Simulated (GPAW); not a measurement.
Entries from a set of simulations; values are calculated unless marked as measured.

### Bands by layer and vacuum level of bilayer T-SnO2

The cell holds 6 atoms: 4 O and 2 Sn. Cell: a = 3.231 Å, b = 3.231 Å, c = 22.427 Å, α = 90.0°, β = 90.0°, γ = 120.0°. It derives from SnO2. How the cell was made: sheets cut from a layered crystal; 2 sheets.; then relaxed. Regions: L1, 1 atom (1 O); L2, 1 atom (1 Sn); L3, 1 atom (1 O); mid, 1 atom (1 O); rest, 2 atoms (1 Sn and 1 O). Vacuum lies along c.

```xyz
6
Lattice="3.2306 0.0000 0.0000 -1.6153 2.7978 0.0000 0.0000 0.0000 22.4269" Properties=species:S:1:pos:R:3
O     1.6153    0.9326   14.8622
Sn    0.0000    0.0000   13.9109
O     0.0000    1.8652   12.9588
O     0.0000    1.8652    9.4681
Sn    0.0000    0.0000    8.5160
O     1.6153    0.9326    7.5647
```

```
method                        : DFT, LDA, PAW datasets of GPAW, plane waves, scalar-relativistic
program                       : GPAW 26.7.0
settings of one run           : cutoff 500 eV, 12×12×1 k-mesh, Fermi-Dirac occupations, smearing width 0.02 eV, gpaw pw, DOS method Gaussian, spectral half width 0.08 eV, supercell matrix ([1, 0, 0], [0, 1, 0], [0, 0, 1]), weights of the smooth orbitals' Fourier coefficients, renormalised
cost                          : 3 runs, 6.2 min in all on 4 MPI ranks of AMD EPYC 7R32 (Zen 2), shared host (the runs of this entry)
notes                         : Spin–orbit coupling is left out, which matters for the heavy atoms here. The affinity uses the Kohn–Sham gap, which is too small, so the true affinity is lower and the true ionisation potential usually higher.
ionisation potential          : 8.36 eV
electron affinity (Kohn–Sham) : 6.08 eV
```

The valence top of bilayer T-SnO2 lies 8.36 eV below the vacuum and the lowest empty level 6.08 eV. The gap on the path is indirect, from a point between K and Γ to Γ.

[Logs are printed without paths, hosts, clocks, repeated set-up lines and the standing remarks that a program may print on its own settings, such as how far it seeks lower states.]

[Hosts, paths, dates, database ids (printed as entryN), source tags and the programs' standing remarks are cut or masked in the printed files.]

[Maps of the electrostatic potential energy from the unnamed code leave out the sawtooth potential of an applied field or a dipole correction, so their vacuum need not be flat; work functions include it.]
